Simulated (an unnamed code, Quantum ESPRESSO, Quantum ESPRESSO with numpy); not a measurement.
# K2Se: band edges in two programs

How far can the band-edge numbers of K2Se be trusted? Compute them twice, with different programs.

Method: DFT LDA, scalar-relativistic, plane waves, GBRV ultrasoft pseudopotentials, in the first sound run; inputs show where later runs differ, in Quantum ESPRESSO 7.5 and the unnamed code.

Most raw output is cut from this account.

### Step 1. The structure

Symmetry: Fm-3m, No. 225, cubic system. The conventional cell has a = 7.407 Å, b = 7.407 Å, c = 7.407 Å, α = 90.00°, β = 90.00°, γ = 90.00°. K has 4 Se at 3.21 Å nearest. Nearest to Se lie 8 K at 3.21 Å. Farther neighbours and most contacts between anions are not listed.

As a file:

```cif
data_structure
_symmetry_space_group_name_H-M 'Fm-3m'
_symmetry_Int_Tables_number 225
_cell_length_a 7.4068
_cell_length_b 7.4068
_cell_length_c 7.4068
_cell_angle_alpha 90.000
_cell_angle_beta 90.000
_cell_angle_gamma 90.000
_cell_volume 406.34
loop_
_atom_site_label
_atom_site_type_symbol
_atom_site_symmetry_multiplicity
_atom_site_Wyckoff_symbol
_atom_site_fract_x
_atom_site_fract_y
_atom_site_fract_z
_atom_site_occupancy
K1 K 8 c 0.25000 0.75000 0.75000 1
Se1 Se 4 a 0.00000 0.00000 0.00000 1
```

### Step 2. Ground state, Quantum ESPRESSO

The self-consistent density of the unstrained cell, on which its band runs build.

scf.in reads:

```
 &control
    calculation='scf',
    prefix='x',
    outdir='./tmp',
    pseudo_dir='./pseudo',
    tprnfor=.true.,
    tstress=.true.,
 /
 &system
    ibrav=0,
    nat=3,
    ntyp=2,
    ecutwfc=40.0,
    ecutrho=240.0,
    occupations='fixed',
    nbnd=14,
 /
 &electrons
    conv_thr=1.0d-12,
    mixing_beta=0.7,
    electron_maxstep=100,
 /
ATOMIC_SPECIES
 K      39.0983  K.upf
 Se     78.9710  Se.upf
CELL_PARAMETERS angstrom
     0.000000000    3.703401391    3.703401391
     3.703401391    0.000000000    3.703401391
     3.703401391    3.703401391    0.000000000
ATOMIC_POSITIONS crystal
 K      0.250000000   0.250000000   0.250000000
 K      0.750000000   0.750000000   0.750000000
 Se     0.000000000   0.000000000   0.000000000
K_POINTS automatic
 6 6 6 0 0 0
```

The run is started by

```bash
> OMP_NUM_THREADS=1 mpirun -n 4 pw.x -nk 4 -in scf.in > scf.out
```

Hardware: 4 MPI ranks of Arm Neoverse V2, shared host.

This step gave:

```yaml
free_energy: -2141.0226 eV
energy_per_atom: -713.6742 eV
volume_per_atom: 33.86 Å³
pressure: -0.4020 GPa
gap_on_the_ground_state_mesh: 2.110 eV
```

At this level the gap is 2.11 eV on the k-mesh of the self-consistent run, which can miss the band edges.

### Step 3. Bands over the whole zone, Quantum ESPRESSO

Transport needs the bands over the whole zone. They are solved at fixed density on 14×14×14 points, with empty bands.

nscf.in, as its differences from scf.in of step 2:

```diff
@@ -1,3 +1,4 @@
  &control
-    calculation='scf',
+  verbosity = 'high'
+    calculation='nscf',
     prefix='x',
@@ -5,6 +6,5 @@
     pseudo_dir='./pseudo',
-    tprnfor=.true.,
-    tstress=.true.,
  /
  &system
+  nbnd = 21
     ibrav=0,
@@ -15,5 +15,6 @@
     occupations='fixed',
-    nbnd=14,
  /
  &electrons
+  diago_full_acc = .true.
+  diago_thr_init = 1.0d-9
     conv_thr=1.0d-12,
@@ -34,2 +35,2 @@
 K_POINTS automatic
- 6 6 6 0 0 0
+ 14 14 14 0 0 0
```

The run is started by

```bash
> OMP_NUM_THREADS=1 mpirun -n 4 pw.x -nk 4 -in nscf.in > nscf.out
```

This step gave:

```
gap on the band mesh : 2.11 eV
```

### Step 4. Effective masses, Quantum ESPRESSO

Central differences along 13 directions give the curvature at each extremum. Two step lengths are used, which the caption names.

bands.in, as its differences from nscf.in of step 3:

```diff
@@ -2,3 +2,3 @@
   verbosity = 'high'
-    calculation='nscf',
+    calculation='bands',
     prefix='x',
@@ -34,3 +34,12 @@
  Se     0.000000000   0.000000000   0.000000000
-K_POINTS automatic
- 14 14 14 0 0 0
+K_POINTS crystal
+ 106
+   0.000000000  0.000000000  0.000000000 1
+   0.000000000  0.004715317  0.004715317 1
+   0.004715317  0.000000000  0.004715317 1
+   0.004715317  0.004715317  0.000000000 1
+   0.003334233  0.003334233  0.006668465 1
+  -0.003334233  0.003334233  0.000000000 1
+   0.003334233  0.006668465  0.003334233 1
+  -0.003334233  0.000000000  0.003334233 1
+      [... 98 more points cut here ...]
```

The run is started by

```bash
> OMP_NUM_THREADS=1 mpirun -n 4 pw.x -nk 4 -in bands.in > bands.out
```

Numbers from this step:

* gap: 2.11 eV
* least direct gap at the extrema: 2.359 eV

Principal masses from central differences at 0.008 and 0.03 1/Å; none where several bands meet, where no mass tensor could be fitted or where the gap at the point is too small for a parabola; 0.04 and 0.08 1/Å away from Γ, extrapolated to zero step, since the plane-wave count jumps with k. Band extrema:

| band | point | k1 | k2 | k3 | valleys in the zone | degeneracy | E - E_VBM (eV) | direct gap there (eV) | m1 (m_e) | m2 (m_e) | m3 (m_e) | DOS mass of one valley (m_e) | conductivity mass (m_e) | non-parabolicity (1/eV) |
| --- | --- | --- | --- | --- | --- | --- | --- | --- | --- | --- | --- | --- | --- | --- |
| conduction | Γ | 0 | 0 | 0 | 1 | 1 | 2.11 | 2.359 | 0.301 | 0.301 | 0.301 | 0.301 | 0.301 | - |
| valence | X | 0 | 0.5 | 0.5 | 3 | 2 | 0 | 3.173 | - | - | - | - | - | - |

Cartesian directions of the cell. Directional masses, by row:

| band | point | branch from the edge | offset from the edge (eV) | m along 100 (m_e) | m along 010 (m_e) | m along 001 (m_e) | m along 110 (m_e) | m along 101 (m_e) | m along 011 (m_e) | m along 111 (m_e) |
| --- | --- | --- | --- | --- | --- | --- | --- | --- | --- | --- |
| conduction | Γ | 1 | 0 | 0.301 | 0.301 | 0.301 | 0.301 | 0.301 | 0.301 | 0.301 |
| valence | X | 1 | 0 | 4.84 | 13.2 | 13.2 | 7.03 | 7.03 | 22.2 | 10.1 |
| valence | X | 2 | 0 | 4.84 | 1.07 | 1.07 | 1.76 | 1.76 | 1.04 | 1.41 |

The refined gap is 2.110 eV, within a few meV of the value on the ground-state mesh.

### Step 5. Transport from the interpolated bands, Quantum ESPRESSO

The bands are interpolated by star functions and summed on a fine mesh. With rigid bands and one relaxation time τ, the Seebeck coefficient is free of τ and the conductivities scale with it.

This step: DFT LDA, scalar-relativistic, plane waves, GBRV ultrasoft pseudopotentials (Quantum ESPRESSO with numpy post-processing).

This step gave:

```
hole density-of-states mass at 300 K     : 26.3 m_e, all valleys
electron density-of-states mass at 300 K : 0.306 m_e, all valleys; rough where light
gap used                                 : 2.11 eV
```

Mean of the diagonal. The Seebeck coefficient by n-type doping:

| n-type doping (cm^-3) | 300 K (μV/K) | 600 K (μV/K) | 900 K (μV/K) |
| --- | --- | --- | --- |
| 1.0e17 | -538 | -629 | -684 |
| 1.0e18 | -342 | -432 | -486 |
| 3.0e18 | -250 | -338 | -392 |
| 1.0e19 | -158 | -239 | -290 |
| 3.0e19 | -90.6 | -156 | -203 |
| 1.0e20 | -44.1 | -84.8 | -120 |
| 3.0e20 | -22.1 | -44.3 | -65.9 |
| 1.0e21 | -10.7 | -24.3 | - |

Mean of the diagonal. The Seebeck coefficient by p-type doping:

| p-type doping (cm^-3) | 300 K (μV/K) | 600 K (μV/K) | 900 K (μV/K) |
| --- | --- | --- | --- |
| 1.0e17 | 1080 | 1132 | 1146 |
| 1.0e18 | 882 | 934 | 952 |
| 3.0e18 | 787 | 839 | 857 |
| 1.0e19 | 683 | 736 | 753 |
| 3.0e19 | 589 | 641 | 659 |
| 1.0e20 | 485 | 537 | 555 |
| 3.0e20 | 390 | 442 | 460 |
| 1.0e21 | 287 | 338 | 356 |

Settings: bands on 14×14×14 points, 692 star functions (5 a point), sums on 90×90×90; no shift of the gap.

### Step 6. Deformation potentials, Quantum ESPRESSO

Levels of different cells share no zero. Differences between bands need none; single edges are taken against the potential at the nuclei and a deep semicore band.

Numbers from this step:

```yaml
bulk_modulus: 21.8 GPa
conduction_volume_potential: -0.594 eV, from the deepest semicore band
valence_volume_potential: 1.453 eV, from the deepest semicore band
c11: 35.2 GPa
c12: 14.8 GPa
c44: 8.8 GPa
effective_acoustic_potentials: 0.59 eV, electrons, as the scattering model takes them: the volume part, with a shear part where a uniaxial potential or b and d were obtained; below cubic symmetry the r.m.s. over the strain directions that were run, each counted once
volume_deformation_potential_of_the_gap: -2.048 eV, dE_gap/dlnV
pressure_coefficient_of_the_gap: 93.8 meV/GPa
```

Central differences at +-0.01; hydro per unit volume strain; trig: xy = yz = xz; mean over a degenerate set; potential at the nuclei: smooth potential under a Gaussian of 0.2 Å, mean over atoms; neither reference gives absolute potentials. Deformation, by row:

| strain | band | point | kx (Å⁻¹) | ky (Å⁻¹) | kz (Å⁻¹) | dE/d(strain), from the electrostatic potential at the nuclei (eV) | the same from the deepest semicore band (eV) | lowest branch less the mean (eV) | highest branch less the mean (eV) |
| --- | --- | --- | --- | --- | --- | --- | --- | --- | --- |
| hydro | conduction | Γ | 0 | 0 | 0 | -0.53 | -0.594 | - | - |
| hydro | valence | X | -0.848 | 0 | 0 | 1.517 | 1.453 | 0 | 0 |
| zz | conduction | Γ | 0 | 0 | 0 | -0.528 | -0.596 | - | - |
| zz | valence | X | -0.848 | 0 | 0 | 1.015 | 0.948 | -0.298 | 0.298 |
| zz | valence | X | 0 | 0 | -0.848 | 2.524 | 2.457 | 0 | 0 |
| trig | conduction | Γ | 0 | 0 | 0 | -0.02 | -0.023 | - | - |
| trig | valence | X | -0.848 | 0 | 0 | -0.012 | -0.015 | -2.143 | 2.143 |

One per cent more volume, by uniform scaling, moves the gap of 2.11 eV by -20 meV.

### Step 7. Zone-centre phonons and dielectric response, Quantum ESPRESSO

The response to fields and displacements at Γ gives ε∞, the Born charges and the optical modes.

This step: DFT LDA, scalar-relativistic, plane waves, GBRV ultrasoft pseudopotentials (Quantum ESPRESSO 7.5).

ph.in reads:

```
phonons
 &inputph
    prefix='x',
    outdir='./tmp',
    fildyn='g.dyn',
    tr2_ph=1.0d-16,
    epsil=.true.,
 /
0.000000000 0.000000000 0.000000000
```

scf.in is that of step 2.

The run is started by

```bash
> OMP_NUM_THREADS=1 mpirun -n 4 ph.x -nk 4 -in ph.in > ph.out
```

ε∞:

```
3.45 0.00 0.00
0.00 3.45 0.00
0.00 0.00 3.45
```

Born charge (rows field, columns displacement), before the sum rule (e), principal values of the symmetric part by kind of site:

| atom | atoms with these values | low | middle | high | mean |
| --- | --- | --- | --- | --- | --- |
| K1 | 2 | 0.91 | 0.91 | 0.91 | 0.91 |
| Se3 | 1 | -1.85 | -1.85 | -1.85 | -1.85 |

In full for K1:

```
0.91 0.00 0.00
0.00 0.91 0.00
0.00 0.00 0.91
```

Normalised displacements of the dynamical-matrix file; no sum rule. Modes at Γ, with each element's share of the kinetic energy:

| mode | frequency (cm⁻¹) | symmetry | K % | Se % |
| --- | --- | --- | --- | --- |
| 1 | 2.7 | T_1u G_15 G_4- I | 50 | 50 |
| 2 | 2.7 | T_1u G_15 G_4- I | 50 | 50 |
| 3 | 2.7 | T_1u G_15 G_4- I | 50 | 50 |
| 4 | 130.5 | T_2g G_25' G_5+ R | 100 | 0 |
| 5 | 130.5 | T_2g G_25' G_5+ R | 100 | 0 |
| 6 | 130.5 | T_2g G_25' G_5+ R | 100 | 0 |
| 7 | 138.6 | T_1u G_15 G_4- I | 50 | 50 |
| 8 | 138.6 | T_1u G_15 G_4- I | 50 | 50 |
| 9 | 138.6 | T_1u G_15 G_4- I | 50 | 50 |

Displacements in mode 6 (130.5 cm⁻¹), the largest set to 1:
```
K1  -0.67  1.00 -0.66
K2   0.67 -1.00  0.66
Se3  0.00  0.00  0.00
```

Displacements in mode 7 (138.6 cm⁻¹), the largest set to 1:
```
K1   0.91 -1.00 -0.96
K2   0.91 -1.00 -0.96
Se3 -0.90  0.99  0.95
```

The ε∞ is isotropic, 3.45. Mean Born charge (rows field, columns displacement), before the sum rule: K1 0.91, Se3 -1.85 e.

### Step 8. Modes, infrared intensities and the static constant, Quantum ESPRESSO

The dynamical matrix is diagonalised with the sum rule, and the modes' dipoles give the ionic part of the static constant.

dynmat.in reads:

```
 &input
    fildyn='g.dyn',
    asr='simple',
    fileig='dynmat.eig',
    lperm=.true.,
 /
```

The run is started by

```bash
> dynmat.x -in dynmat.in > dynmat.out
```

Unit eigenvectors of the mass-weighted matrix after the sum rule; no LO-TO term. The modes at Γ (shares of kinetic energy by element, %):

| mode | frequency (cm⁻¹) | symmetry | K % | Se % |
| --- | --- | --- | --- | --- |
| 1 | 0.0 | T_1u G_15 G_4- I | 50 | 50 |
| 2 | 0.0 | T_1u G_15 G_4- I | 50 | 50 |
| 3 | 0.0 | T_1u G_15 G_4- I | 50 | 50 |
| 4 | 130.4 | T_2g G_25' G_5+ R | 100 | 0 |
| 5 | 130.4 | T_2g G_25' G_5+ R | 100 | 0 |
| 6 | 130.4 | T_2g G_25' G_5+ R | 100 | 0 |
| 7 | 138.5 | T_1u G_15 G_4- I | 50 | 50 |
| 8 | 138.5 | T_1u G_15 G_4- I | 50 | 50 |
| 9 | 138.5 | T_1u G_15 G_4- I | 50 | 50 |

Each mode apart, no LO-TO term. Infrared lines, with heights relative to the strongest:

| position (cm⁻¹) | lines merged | label | IR intensity, relative |
| --- | --- | --- | --- |
| 130 | 3 | T_2g G_25' G_5+ R | 0.0 |
| 139 | 3 | T_1u G_15 G_4- I | 100 |

ε₀ (ions relaxed, fixed cell):

```
5.63 0.00 0.00
0.00 5.63 0.00
0.00 0.00 5.63
```

The highest mode in this list at Γ, 138.5 cm⁻¹, has its largest share on K (50 % of the kinetic energy). The infrared spectrum is led by the line at 139 cm⁻¹ (T_1u G_15 G_4- I).

### Step 9. Bands over the whole zone, the unnamed code

This step: DFT LDA, scalar-relativistic, plane waves, PAW (unnamed code).

input.yaml reads:

```yaml
crystal:
  lattice:
    - [0.0, 3.703401391, 3.703401391]
    - [3.703401391, 0.0, 3.703401391]
    - [3.703401391, 3.703401391, 0.0]
  atoms:
    - { symbol: K, position: [0.25, 0.25, 0.25] }
    - { symbol: K, position: [0.75, 0.75, 0.75] }
    - { symbol: Se, position: [0.0, 0.0, 0.0] }
kpoints:
  mp_grid: { grid: [6, 6, 6] }
  band_path:
    path:
      - [[0.0, 0.0, 0.0], [0.5, 0.0, 0.5], [0.625, 0.25, 0.625]]
      - [[0.375, 0.375, 0.75], [0.0, 0.0, 0.0], [0.5, 0.5, 0.5], [0.5, 0.25, 0.75], [0.5, 0.0, 0.5]]
    npoints: 8
hamiltonian:
  xc: lda
scf:
  occupations: { method: gaussian, width: 0.01 }
  n_extra_bands: 9
output:
  eigenvalues: true
  boltztrap: { nscf_kmesh: [14, 14, 14] }
checkpoint:
  read: start.run
  write: ck
  compress: false
  write_wavefunctions: false
  write_every: 100000
```

The run is started by

```bash
> dft run input.yaml --threads 4 --pin off --max-ram 9216MiB --backend cpu --events-out ev --progress --plain --runs-dir out
```

It took 2.5 s on 4 threads; peak memory 0.39 GiB.

Numbers from this step:

```
free energy                         : -8379.1774 eV
energy per atom                     : -2793.0591 eV
gap on the ground-state mesh        : 2.112 eV
direct gap on the ground-state mesh : 2.361 eV
```

Electronic bands along the path, in eV, zero at the Fermi level of the run; v1 is the highest filled band, c1 the lowest empty one:

| point | v3 | v2 | v1 | c1 | c2 | c3 | c4 |
| --- | --- | --- | --- | --- | --- | --- | --- |
| Γ | -1.30 | -1.30 | -1.30 | 1.06 | 4.09 | 4.09 | 6.44 |
| halfway | -1.80 | -1.18 | -1.18 | 2.49 | 3.67 | 4.55 | 5.09 |
| X | -1.99 | -1.06 | -1.06 | 2.12 | 3.86 | 5.23 | 5.82 |
| halfway | -1.93 | -1.14 | -1.06 | 2.18 | 3.94 | 5.27 | 5.58 |
| U | -1.75 | -1.32 | -1.07 | 2.37 | 4.12 | 5.27 | 5.35 |
| jump to K | -1.75 | -1.32 | -1.07 | 2.37 | 4.12 | 5.27 | 5.35 |
| halfway | -1.71 | -1.26 | -1.20 | 2.63 | 4.03 | 4.18 | 5.50 |
| Γ | -1.30 | -1.30 | -1.30 | 1.06 | 4.09 | 4.09 | 6.44 |
| halfway | -1.68 | -1.22 | -1.22 | 2.25 | 4.20 | 4.20 | 5.24 |
| L | -1.83 | -1.14 | -1.14 | 3.61 | 3.65 | 4.44 | 4.44 |
| halfway | -1.70 | -1.36 | -1.11 | 2.80 | 4.18 | 4.75 | 4.77 |
| W | -1.54 | -1.54 | -1.08 | 2.35 | 4.51 | 4.51 | 5.35 |
| halfway | -1.86 | -1.21 | -1.07 | 2.23 | 4.04 | 5.12 | 5.63 |
| X | -1.99 | -1.06 | -1.06 | 2.12 | 3.86 | 5.23 | 5.82 |

The path shows an indirect gap of 2.11 eV (valence top at X, conduction bottom at Γ). The least direct gap is 2.36 eV.

### Step 10. Effective masses, the unnamed code

input.yaml, the sections that differ from step 9:

```yaml
kpoints:
  mp_grid: { grid: [6, 6, 6] }
output:
  eigenvalues: true
  eigenstates:
    kpoints:
      - [0.0, 0.0, 0.0]
      - [0.0, 0.004715317, 0.004715317]
      - [0.004715317, 0.0, 0.004715317]
      - [0.004715317, 0.004715317, 0.0]
      - [0.003334233, 0.003334233, 0.006668465]
      - [-0.003334233, 0.003334233, 0.0]
      - [0.003334233, 0.006668465, 0.003334233]
      - [-0.003334233, 0.0, 0.003334233]
      [... 98 more points cut here ...]
# crystal, hamiltonian, scf, checkpoint: as in step 9
```

The job ended after 2.2 s (4 threads; peak memory 0.41 GiB; 8.2 s of CPU time).

This step gave:

| Quantity | Value |
| --- | --- |
| gap | 2.112 eV |
| least direct gap at the extrema | 2.361 eV |

Principal masses from central differences at 0.008 and 0.03 1/Å; none where several bands meet, where no mass tensor could be fitted or where the gap at the point is too small for a parabola. Band extrema:

| band | point | k1 | k2 | k3 | valleys in the zone | degeneracy | E - E_VBM (eV) | direct gap there (eV) | m1 (m_e) | m2 (m_e) | m3 (m_e) | DOS mass of one valley (m_e) | conductivity mass (m_e) | non-parabolicity (1/eV) |
| --- | --- | --- | --- | --- | --- | --- | --- | --- | --- | --- | --- | --- | --- | --- |
| conduction | Γ | 0 | 0 | 0 | 1 | 1 | 2.112 | 2.361 | 0.302 | 0.302 | 0.302 | 0.302 | 0.302 | - |
| valence | X | 0 | -0.5 | -0.5 | 3 | 2 | 0 | 3.174 | - | - | - | - | - | - |

(Part 1 of 2 ends here.)

[Launcher and loader lines and one remark on files are left out of these logs.]

[Logs are printed without paths, hosts, clocks, repeated set-up lines and the standing remarks that a program may print on its own settings, such as how far it seeks lower states.]

[Hosts, paths, dates, database ids (printed as entryN), source tags and the programs' standing remarks are cut or masked in the printed files.]
